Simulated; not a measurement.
**In_Al in AlN (F-43m), charge −1**

How does the lattice of AlN (F-43m) respond to In_Al at charge −1, and which states lie at the filling edge? The model is a cell of 54 host atoms with 1 Al taken out and 1 In put in.

Program: an electronic-structure code. Level of theory: plane-wave PAW DFT, r2SCAN; relaxation and single points of a defect supercell at fixed charge in a uniform background. Results are calculated unless marked as measured.

**1. The starting structure**

The cell holds 54 atoms: 26 Al, 27 N and 1 In. Its edges and angles: a = 9.269 Å, b = 9.269 Å, c = 9.269 Å, α = 60.0°, β = 60.0°, γ = 60.0°. It derives from AlN (space group F-43m). Nearest the centre at fractional (0.333, 0.667, 0.667): In35 at 0.00 Å, N34 at 1.89 Å, N30 at 1.89 Å, N18 at 1.89 Å, N36 at 1.89 Å, Al23 at 3.09 Å, Al31 at 3.09 Å, Al5 at 3.09 Å. The cell carries charge −1.

Coordinates:

```xyz
54
Lattice="0.0000 6.5542 6.5542 6.5542 0.0000 6.5542 6.5542 6.5542 0.0000" Properties=species:S:1:pos:R:3 pbc="T T T"
Al    0.0000    0.0000    0.0000
N     1.0924    1.0924    1.0924
Al    2.1847    2.1847    0.0000
N     3.2771    3.2771    1.0924
Al    4.3695    4.3695    0.0000
N     5.4618    5.4618    1.0924
Al    2.1847    0.0000    2.1847
N     3.2771    1.0924    3.2771
Al    4.3695    2.1847    2.1847
N     5.4618    3.2771    3.2771
Al    6.5542    4.3695    2.1847
N     7.6466    5.4618    3.2771
Al    4.3695    0.0000    4.3695
N     5.4618    1.0924    5.4618
Al    6.5542    2.1847    4.3695
N     7.6466    3.2771    5.4618
Al    8.7389    4.3695    4.3695
N     9.8313    5.4618    5.4618
Al    0.0000    2.1847    2.1847
N     1.0924    3.2771    3.2771
Al    2.1847    4.3695    2.1847
N     3.2771    5.4618    3.2771
Al    4.3695    6.5542    2.1847
N     5.4618    7.6466    3.2771
Al    2.1847    2.1847    4.3695
N     3.2771    3.2771    5.4618
Al    4.3695    4.3695    4.3695
N     5.4618    5.4618    5.4618
Al    6.5542    6.5542    4.3695
N     7.6466    7.6466    5.4618
Al    4.3695    2.1847    6.5542
N     5.4618    3.2771    7.6466
Al    6.5542    4.3695    6.5542
N     7.6466    5.4618    7.6466
In    8.7389    6.5542    6.5542
N     9.8313    7.6466    7.6466
Al    0.0000    4.3695    4.3695
N     1.0924    5.4618    5.4618
Al    2.1847    6.5542    4.3695
N     3.2771    7.6466    5.4618
Al    4.3695    8.7389    4.3695
N     5.4618    9.8313    5.4618
Al    2.1847    4.3695    6.5542
N     3.2771    5.4618    7.6466
Al    4.3695    6.5542    6.5542
N     5.4618    7.6466    7.6466
Al    6.5542    8.7389    6.5542
N     7.6466    9.8313    7.6466
Al    4.3695    4.3695    8.7389
N     5.4618    5.4618    9.8313
Al    6.5542    6.5542    8.7389
N     7.6466    7.6466    9.8313
Al    8.7389    8.7389    8.7389
N     9.8313    9.8313    9.8313
```

Known beforehand: the electronic dielectric constant, 4.64, and the static one, 8.51, computed on the host (DFPT, PBEsol, on the r2SCAN cell), and a cell off the functional's own equilibrium shifts the ionic part.

The cell's shortest repeat is 9.3 Å.

The run is spin-polarised, with the moment locked to 1 μB.

**2. Relaxing the atoms, r2SCAN**

Random displacements of about 0.05 Å break the site symmetry at the start, so that the relaxation can reach a distorted minimum if there is one. Forces are taken at one point at (¼, ¼, ¼). The cell holds 1 electron more than the neutral one, with a uniform background that keeps it neutral on the whole. The electron count is odd, so at least one spin is unpaired; this run locks the moment at 1 μB.

qm1_M1.relax/input.yaml reads:

```yaml
crystal:
  lattice:
    - [0.0, 6.55418986, 6.55418986]
    - [6.55418986, 0.0, 6.55418986]
    - [6.55418986, 6.55418986, 0.0]
  atoms:
    - { symbol: Al, position: [0.0, 0.0, 0.0] }
    - { symbol: "N", position: [0.08333333, 0.08333333, 0.08333333] }
    - { symbol: Al, position: [0.0, 0.0, 0.33333333] }
    - { symbol: "N", position: [0.08333333, 0.08333333, 0.41666667] }
    - { symbol: Al, position: [0.0, 0.0, 0.66666667] }
    - { symbol: "N", position: [0.08333333, 0.08333333, 0.75] }
    - { symbol: Al, position: [0.0, 0.33333333, 0.0] }
    - { symbol: "N", position: [0.08333333, 0.41666667, 0.08333333] }
    - { symbol: Al, position: [0.0, 0.33333333, 0.33333333] }
    - { symbol: "N", position: [0.08333333, 0.41666667, 0.41666667] }
    - { symbol: Al, position: [0.0, 0.33333333, 0.66666667] }
    - { symbol: "N", position: [0.08333333, 0.41666667, 0.75] }
    - { symbol: Al, position: [0.0, 0.66666667, 0.0] }
    - { symbol: "N", position: [0.08333333, 0.75, 0.08333333] }
    - { symbol: Al, position: [0.0, 0.66666667, 0.33333333] }
    - { symbol: "N", position: [0.08333333, 0.75, 0.41666667] }
    - { symbol: Al, position: [0.0, 0.66666667, 0.66666667] }
    - { symbol: "N", position: [0.08333333, 0.75, 0.75] }
    - { symbol: Al, position: [0.33333333, 0.0, 0.0] }
    - { symbol: "N", position: [0.41666667, 0.08333333, 0.08333333] }
    - { symbol: Al, position: [0.33333333, 0.0, 0.33333333] }
    - { symbol: "N", position: [0.41666667, 0.08333333, 0.41666667] }
    - { symbol: Al, position: [0.33333333, 0.0, 0.66666667] }
    - { symbol: "N", position: [0.41666667, 0.08333333, 0.75] }
    - { symbol: Al, position: [0.33333333, 0.33333333, 0.0] }
    - { symbol: "N", position: [0.41666667, 0.41666667, 0.08333333] }
    - { symbol: Al, position: [0.33333333, 0.33333333, 0.33333333] }
    - { symbol: "N", position: [0.41666667, 0.41666667, 0.41666667] }
    - { symbol: Al, position: [0.33333333, 0.33333333, 0.66666667] }
    - { symbol: "N", position: [0.41666667, 0.41666667, 0.75] }
    - { symbol: Al, position: [0.33333333, 0.66666667, 0.0] }
    - { symbol: "N", position: [0.41666667, 0.75, 0.08333333] }
    - { symbol: Al, position: [0.33333333, 0.66666667, 0.33333333] }
    - { symbol: "N", position: [0.41666667, 0.75, 0.41666667] }
    - { symbol: In, position: [0.33333333, 0.66666667, 0.66666667] }
    - { symbol: "N", position: [0.41666667, 0.75, 0.75] }
    - { symbol: Al, position: [0.66666667, 0.0, 0.0] }
    - { symbol: "N", position: [0.75, 0.08333333, 0.08333333] }
    - { symbol: Al, position: [0.66666667, 0.0, 0.33333333] }
    - { symbol: "N", position: [0.75, 0.08333333, 0.41666667] }
    - { symbol: Al, position: [0.66666667, 0.0, 0.66666667] }
    - { symbol: "N", position: [0.75, 0.08333333, 0.75] }
    - { symbol: Al, position: [0.66666667, 0.33333333, 0.0] }
    - { symbol: "N", position: [0.75, 0.41666667, 0.08333333] }
    - { symbol: Al, position: [0.66666667, 0.33333333, 0.33333333] }
    - { symbol: "N", position: [0.75, 0.41666667, 0.41666667] }
    - { symbol: Al, position: [0.66666667, 0.33333333, 0.66666667] }
    - { symbol: "N", position: [0.75, 0.41666667, 0.75] }
    - { symbol: Al, position: [0.66666667, 0.66666667, 0.0] }
    - { symbol: "N", position: [0.75, 0.75, 0.08333333] }
    - { symbol: Al, position: [0.66666667, 0.66666667, 0.33333333] }
    - { symbol: "N", position: [0.75, 0.75, 0.41666667] }
    - { symbol: Al, position: [0.66666667, 0.66666667, 0.66666667] }
    - { symbol: "N", position: [0.75, 0.75, 0.75] }
  host:
    repeats: [3, 3, 3]
    atoms:
      - { symbol: Al, position: [0.0, 0.0, 0.0] }
      - { symbol: "N", position: [0.25, 0.25, 0.25] }
total_charge: -1
basis:
  ecutwfc: 500
  xc_grid: 2
hamiltonian:
  xc: r2scan
  pseudopotentials: { kind: paw, paw: { folder: soft_1 } }
kpoints:
  mp_grid: { grid: [1, 1, 1], shift: [0.25, 0.25, 0.25] }
magnetization:
  spin_polarized: true
  initial_magnetization: 1
  spin_locking: { lock_magnetization: hard }
scf:
  occupations: { method: fixed }
  max_iter: 60
output:
  forces: true
  charged_corrections:
    epsilon: 4.64
    static_epsilon: 8.51
    defect_position: [0.333333, 0.666667, 0.666667]
relax:
  f_tol: 0.02
  max_steps: 80
  random_displacement: { amplitude: 0.05, seed: 3251 }
checkpoint:
  write: "../qm1_M1.relax.run"
  compress: false
  write_wavefunctions: true
  write_every: 100000
```

On the command line:

```sh
$ dft run input.yaml --threads 4 --pin off --max-ram 7536MiB --backend cpu --events-out ev --progress --plain --runs-dir out
```

Numbers of over 12 decimals in the logs are rounded to 6 here.

The program printed:

```text
[... repeated set-up lines and file paths are left out, and long positions are rounded to six places ...]
Warning: This run holds its total moment fixed (magnetization.spin_locking.lock_magnetization: hard) and mixes its density by anderson or broyden (scf.mixing.algorithm, typed or taken by auto). [...]
Engine: dft, aarch64-unknown-linux-gnu
Pseudopotentials: kind: paw
Pseudopotential: Al, paw, valence charge 3, recommended cutoff 500 eV (meta_gga), soft_1/Al.paw
Pseudopotential: N, paw, valence charge 5, recommended cutoff 500 eV (meta_gga), soft_1/N.paw
Pseudopotential: In, paw, valence charge 13, recommended cutoff 500 eV (meta_gga), soft_1/In.paw
Functional definition: r2SCAN
  parameter k0 = 0.174
  parameter k1 = 0.065
  parameter a1 = 4.9479
  exchange = r2scan_x(k0 = k0, k1 = k1, a1 = a1)
  correlation = r2scan_c
Crystal: 54 atoms, lattice volume = 563.102 Å³
Basis set: ecut = 500 eV, 14331 PW (Γ), exchange–correlation on 144×144×144 points (8 copies of the dense FFT grid, shifted against one another)
Bands: 168, of which v1, the nominal top of the filled ones, is band 114 counted from 1 (113 counted from 0)
Symmetry: 1 space group operations
k-points: 1
Non-local potential: Al, projectors of the file, l = 0: 2, l = 1: 2, l = 2: 1
Non-local potential: N, projectors of the file, l = 0: 2, l = 1: 2, l = 2: 1
Non-local potential: In, projectors of the file, l = 0: 2, l = 1: 2, l = 2: 2, l = 3: 1
PAW form: soft (Blöchl's): semilocal exchange-correlation on the pseudo side does not see the compensation charge
PAW frozen core: Al, regenerated for the run's functional (the file was generated under x = pbe(κ = 0.804, μ = 0.219515), c = pbe(β = 0.066725))
PAW frozen core: N, regenerated for the run's functional (the file was generated under x = pbe(κ = 0.804, μ = 0.219515), c = pbe(β = 0.066725))
PAW frozen core: In, regenerated for the run's functional (the file was generated under x = pbe(κ = 0.804, μ = 0.219515), c = pbe(β = 0.066725))
PAW one-centre angular grid: Al, 302 points (default); XC on 160 Gauss nodes
PAW one-centre angular grid: N, 302 points (default); XC on 160 Gauss nodes
PAW one-centre angular grid: In, 590 points (default); XC on 160 Gauss nodes
Initial density: superposition of atomic densities (chi_scale 0.1, normalization cell, long waves kept (reshape's long-wave potential 0.19 eV rms))
Starting moments: Σ|m| = 1 μB on 54 of 54 sites
Initial wavefunctions: pseudopotential atomic-orbital guess
Functional: x = r2scan, c = r2scan; τ floored in thin density (d = 2e-4 eV/Å³)
SCF iter   1: F=—  HF=-30143.866064 eV  |F-HF|=—  |Δ(HF+E_count)|=         —  Δρ=6.61e-2 (↑6.58e-2 ↓6.61e-2)  dr2=1.22e2  dr2_τ=3.67e0  dr2_m=5.10e-3  M=1.000 μB ∫|m|=1.001 μB  β_m=1.20  ethr=3.10e-3  ⟨swp⟩=5.0  Hψ=1170  notcnv=0  defer=102
preconditioner: auto → Resta (q_TF=auto, 2.345 Å⁻¹)  ε∞=3.3  [insulator: Δε(μ)=0.840 eV  Ē_g=15.633 eV  n_scr=112 (ndim 8)  ℏωp=23.6 eV  f_vac=0.000  ε∞_Penn≈3.3]
spin=Collinear: Resta preconditioning applied to the charge; magnetization (m = ρ↑ − ρ↓) channel mixes plain (no charge-response kernel on spin).
SCF iter   2: F=—  HF=-30120.444746 eV  |F-HF|=—  |Δ(HF+E_count)|=    2.34e1  Δρ=3.47e-2 (↑3.47e-2 ↓3.46e-2)  dr2=3.37e1  dr2_τ=2.64e-1  dr2_m=4.39e-4  M=1.000 μB ∫|m|=1.060 μB  β_m=1.20  ethr=3.10e-3  ⟨swp⟩=3.0  Hψ=599  notcnv=0  defer=102  κ⁻¹=1.0e0(r=1)
SCF iter   3: F=—  HF=-30116.721210 eV  |F-HF|=—  |Δ(HF+E_count)|=    3.72e0  Δρ=1.80e-2 (↑1.80e-2 ↓1.74e-2)  dr2=4.12e0  dr2_τ=4.71e-2  dr2_m=7.45e-3  M=1.000 μB ∫|m|=1.073 μB  β_m=1.20  ethr=3.10e-3  ⟨swp⟩=3.0  Hψ=483  notcnv=0  defer=102  κ⁻¹=6.2e-2(r=2)
SCF iter   4: F=—  HF=-30117.250520 eV  |F-HF|=—  |Δ(HF+E_count)|=   5.29e-1  Δρ=1.20e-2 (↑1.20e-2 ↓1.18e-2)  dr2=1.64e0  dr2_τ=2.31e-2  dr2_m=1.85e-3  M=1.000 μB ∫|m|=1.144 μB  β_m=1.20  ethr=1.82e-3  ⟨swp⟩=2.0  Hψ=360  notcnv=0  defer=102  κ⁻¹=6.5e-3(r=3)
SCF iter   5: F=—  HF=-30117.386208 eV  |F-HF|=—  |Δ(HF+E_count)|=   1.36e-1  Δρ=2.30e-3 (↑1.85e-3 ↓2.30e-3)  dr2=9.75e-2  dr2_τ=1.32e-3  dr2_m=3.86e-3  M=1.000 μB ∫|m|=1.261 μB  β_m=1.20  ethr=7.23e-4  ⟨swp⟩=2.5  Hψ=403  notcnv=0  defer=104  κ⁻¹=6.1e-4(r=4)
SCF iter   6: F=—  HF=-30117.417571 eV  |F-HF|=—  |Δ(HF+E_count)|=   3.14e-2  Δρ=1.15e-3 (↑1.15e-3 ↓1.10e-3)  dr2=3.35e-2  dr2_τ=2.42e-4  dr2_m=3.22e-4  M=1.000 μB ∫|m|=1.150 μB  β_m=1.20  ethr=4.29e-5  ⟨swp⟩=3.0  Hψ=476  notcnv=0  defer=105  κ⁻¹=3.5e-4(r=5)
SCF iter   7: F=—  HF=-30117.420581 eV  |F-HF|=—  |Δ(HF+E_count)|=   3.01e-3  Δρ=6.40e-4 (↑6.02e-4 ↓6.40e-4)  dr2=9.32e-3  dr2_τ=6.41e-5  dr2_m=1.18e-4  M=1.000 μB ∫|m|=1.140 μB  β_m=1.20  ethr=1.48e-5  ⟨swp⟩=3.0  Hψ=490  notcnv=0  defer=105  κ⁻¹=7.3e-5(r=6)
SCF iter   8: F=—  HF=-30117.421991 eV  |F-HF|=—  |Δ(HF+E_count)|=   1.41e-3  Δρ=2.64e-4 (↑2.37e-4 ↓2.64e-4)  dr2=1.61e-3  dr2_τ=9.50e-6  dr2_m=3.83e-5  M=1.000 μB ∫|m|=1.153 μB  β_m=1.20  ethr=4.11e-6  ⟨swp⟩=2.0  Hψ=449  notcnv=0  defer=105  κ⁻¹=2.0e-5(r=7)
SCF iter   9: F=—  HF=-30117.422373 eV  |F-HF|=—  |Δ(HF+E_count)|=   3.81e-4  Δρ=1.26e-4 (↑1.25e-4 ↓1.26e-4)  dr2=4.35e-4  dr2_τ=2.65e-6  dr2_m=5.95e-6  M=1.000 μB ∫|m|=1.156 μB  β_m=1.20  ethr=7.09e-7  ⟨swp⟩=2.0  Hψ=407  notcnv=0  defer=105  κ⁻¹=3.7e-6(r=8)
[...]
relax step   5: F+E_penalty+E_count = -30121.31523570 eV  Δ(F+E_penalty+E_count) = -9.775e-3 eV  max|allowed force component| = 4.562e-2 eV/Å  Δτ_max = 0.0075 Å  (7 SCF iters, dr2 threshold 2.17e-6 eV, accepted)
[...]
relax step   6: F+E_penalty+E_count = -30121.31590339 eV  Δ(F+E_penalty+E_count) = -6.677e-4 eV  max|allowed force component| = 1.021e-2 eV/Å  Δτ_max = 0.0026 Å  (7 SCF iters, accepted)
NSCF: frozen V_eff on 1 k-points
the band table was solved once a step of the walk had ended and its energy, with any forces and stress, was formed, with the checks that follow a solve (1968 applications of the Hamiltonian). They found nothing against the state; [...]
iter 1 solved again at ethr=6.76e-12 eV; its pass at ethr=3.10e-3 eV (dr2=1.53e-8 eV) is discarded
SCF iter   1: F=—  HF=-30121.315903 eV  |F-HF|=—  |Δ(HF+E_count)|=         —  Δρ=8.72e-7 (↑8.69e-7 ↓8.72e-7)  dr2=1.54e-8  dr2_τ=1.07e-10  dr2_m=2.01e-10  M=1.000 μB ∫|m|=1.099 μB  β_m=1.20  ethr=6.76e-12  ⟨swp⟩=1.0  Hψ=940  notcnv=0
SCF iter   2: F=-30121.315903 eV  HF=-30121.315903 eV  |F-HF|=2.13e-9  |Δ(HF+E_count)|=   2.74e-9  Δρ=6.41e-7 (↑6.34e-7 ↓6.41e-7)  dr2=8.23e-9  dr2_τ=5.63e-11  dr2_m=8.53e-12  M=1.000 μB ∫|m|=1.099 μB  ethr=6.76e-12  ⟨swp⟩=2.5  Hψ=572  notcnv=0
SCF 7 converged in 2 iterations: F = -30121.315903 eV  dr2 = 8.23e-9
NSCF: frozen V_eff on 1 k-points
the band table was solved once a step of the walk had ended and its energy, with any forces and stress, was formed, with the checks that follow a solve (1293 applications of the Hamiltonian). They found nothing against the state; [...]
SCF converged after 2 iterations
Stability not checked: this state was not tested for a lower state beside it, because the mixer in use, unlike msr1, does not test its closes by its own steps (another_mixer; see scf.mixing.algorithm and scf.lower_state_search)
Magnetization: 1.0000 μB (114.0000 up, 113.0000 down)
Absolute magnetization: 1.1010 μB (∫|ρ↑−ρ↓|, with the PAW one-centre terms)
Spin contamination: 0.0040 ħ² per cell (⟨S²⟩ above its minimum at these occupations)
Per-site moments (μB) at R_I (Å): [(0.00200027, 0.768506), (0.000524484, 0.778279), (0.000728447, 0.780692), [... 51 left out ...]
Free energy (F): -30121.315903 eV
Harris-Foulkes:  -30121.315903 eV  (|F-HF|=2.13e-9)
Internal energy: -30121.315903 eV  (E = F + TS)
E sigma→0 (E₀):  -30121.315903 eV
Fermi energy:    11.090920 (↑ 11.090920, ↓ 7.308108) eV
--- Per-component energies (eV) ---
  E_band       = 330.853164
  E_kinetic    = 4492.118161
  E_local      = -7031.654115  (includes V_loc(G=0)·N_el)
  E_nonlocal   = 1500.583356
  E_hartree    = 2706.737084
  E_xc         = -2708.531038
  E_vxc        = -3262.325896  (∫ρ·V_xc dr)
  E_paw        = -20101.816782  (= ΣΔE_a)
  E_vpaw       = -956.711677  (= ΣTr[D̂ρ^β])
  E_aug_tail   = -0.000246  (compensation charges beyond the density's cutoff)
  E_vtau       = 175.368731  (kinetic-family band-sum trace: ∫τ·v_τ [+ j·A + Jᵃ·Aᵃ] dr)
  E_ewald      = -8977.356813
  E_core_change = -1.395511  (= ΣΔE_core)
  E_smearing   = -0.000000  (= −TS)
  E_closure    = 0.000000  (closes the sum)
  E_deformation_potential = -17.494236  (in the stress; not in F)
  Σ components = -30121.315903   (vs F -30121.315903, Δ=0.00e0)
--- Forces (eV/Å), atoms counted from 1 ---
  atom   1  Al     0.00165550     0.00035824    -0.00759454
  atom   2  N     -0.00052513    -0.00276446     0.00442162
  [... 2 atoms left out ...]
  atom   5  Al    -0.00347592    -0.00448144    -0.00404176
  [... 7 atoms left out ...]
  atom  13  Al    -0.00660563    -0.01028169     0.00354893
  [... 4 atoms left out ...]
  atom  18  N      0.00191923    -0.00296390    -0.00238351
  [... 4 atoms left out ...]
  atom  23  Al    -0.00399371    -0.00012413    -0.00190802
  [... 6 atoms left out ...]
  atom  30  N     -0.00066779     0.00351757    -0.00485514
  atom  31  Al    -0.00075700     0.00104284    -0.00301403
  [... 2 atoms left out ...]
  atom  34  N     -0.00045490    -0.00264270    -0.00110589
  atom  35  In    -0.00339716     0.00188903     0.00427866
  atom  36  N      0.00044342     0.00207813     0.00584920
  [... 16 atoms left out ...]
  atom  53  Al     0.00149797     0.00056843     0.00031872
  [... 1 atom left out ...]
  max |Σ_I F_I| component: 1.91e-2 eV/Å
--- Charged-cell corrections in eV (Makov–Payne, q = -1.000 e, ε = 8.510) ---
  F (periodic)     = -30121.315903  (uncorrected; the corrections below are reported, never added to it)
  E_corr1          = +0.295917  (monopole, q²α_M/2εL)
  F Makov-Payne    = -30121.019987  (F + E_corr1; no measured alignment; for a localised charge, not one spread in a band: unchecked)
  no potential alignment in this run, which stands beside a crystal: run the host's input off dft write-host-input, and read the two finished runs by dft place-levels (neither reads a slab, a wire or a sheet, whose cell leaves a vacuum)
--- Band table (eV) ---
  k-point 0 ↑: bands = ["-8.6957", "-8.0024", "-7.7260", "-7.6650", [... 160 left out ...] "18.4486", "18.8738", "18.9932", "19.0033"]
  k-point 0 ↓: bands = ["-8.6758", "-7.9847", "-7.7164", "-7.6586", [... 160 left out ...] "18.4775", "18.9186", "19.0517", "19.0758"]
--- Relaxed structure (6 steps of the walk, 6 accepted, 0 SCFs on fresh bases) ---
  F+E_penalty+E_count = -30121.31590339 eV   max|allowed force component| = 1.021e-2 eV/Å
  atoms:
    - { symbol: Al, position: [0.001065, -0.000688, -0.000540] }
    - { symbol: N, position: [0.083271, 0.082710, 0.083834] }
    [... 2 atoms left out ...]
    - { symbol: Al, position: [-0.003419, 0.001500, 0.666858] }
    [... 7 atoms left out ...]
    - { symbol: Al, position: [-0.008399, 0.661902, 0.016160] }
    [... 4 atoms left out ...]
    - { symbol: N, position: [0.057316, 0.755808, 0.762619] }
    [... 4 atoms left out ...]
    - { symbol: Al, position: [0.333367, 0.002674, 0.666962] }
    [... 6 atoms left out ...]
    - { symbol: N, position: [0.424251, 0.392006, 0.757814] }
    - { symbol: Al, position: [0.333739, 0.667308, 0.003134] }
    [... 2 atoms left out ...]
    - { symbol: N, position: [0.429036, 0.755789, 0.390925] }
    - { symbol: In, position: [0.332741, 0.667646, 0.666404] }
    - { symbol: N, position: [0.425590, 0.758198, 0.759206] }
    [... 16 atoms left out ...]
    - { symbol: Al, position: [0.669554, 0.667294, 0.667312] }
    [... 1 atom left out ...]
```

Elapsed: 2.1 min, on 4 threads of Arm Neoverse V1, shared host; peak memory 1.9 GiB.

Relaxation path:

```
step  energy less that of the first step (eV)  largest force component (eV/Å)
   1                                   0.0000                          5.4067
   2                                  -3.1840                          1.5454
   3                                  -3.7407                          0.6436
   4                                  -3.8830                          0.1731
   5                                  -3.8927                          0.0456
   6                                  -3.8934                          0.0102
```

The atoms that moved most (Å, from the sites as typed, ahead of the random displacement, the mean shift of all atoms taken out):

```
atom      dx      dy      dz  length
 N36   0.117   0.118   0.117   0.203
 N18   0.124  -0.089  -0.128   0.199
 N34  -0.128  -0.089   0.124   0.199
 N30  -0.107   0.100  -0.107   0.181
Al13   0.078   0.050  -0.081   0.123
Al51  -0.081   0.050   0.078   0.123
Al15  -0.061  -0.061  -0.061   0.106
 Al9   0.056  -0.059   0.056   0.099
```

The largest force component ends at 0.0102 eV/Å, within the tolerance of 0.02 eV/Å. The energy fell by 3.89 eV, counted from the randomly displaced start.

Neighbours of In35 at the end:

```
atom  distance (Å)
 N18         2.085
 N34         2.085
 N30         2.086
 N36         2.090
 Al5         3.105
Al21         3.106
Al23         3.111
Al17         3.121
Al33         3.121
Al31         3.124
Al53         3.125
Al25         3.131
Al47         3.131
Al29         3.133
```

(Part 1 of 2 ends here.)

[Logs are printed without paths, hosts, clocks, repeated set-up lines and the standing remarks that a program may print on its own settings, such as how far it seeks lower states.]

[Hosts, paths, dates, database ids (printed as entryN), source tags and the programs' standing remarks are cut or masked in the printed files.]

[A defect's name tells the site on which it was built; relaxed atoms can leave that site.]

[For some hosts the program warned that the k-mesh of the response run may be too coarse for force constants and the static dielectric constant; such warnings are not shown here.]
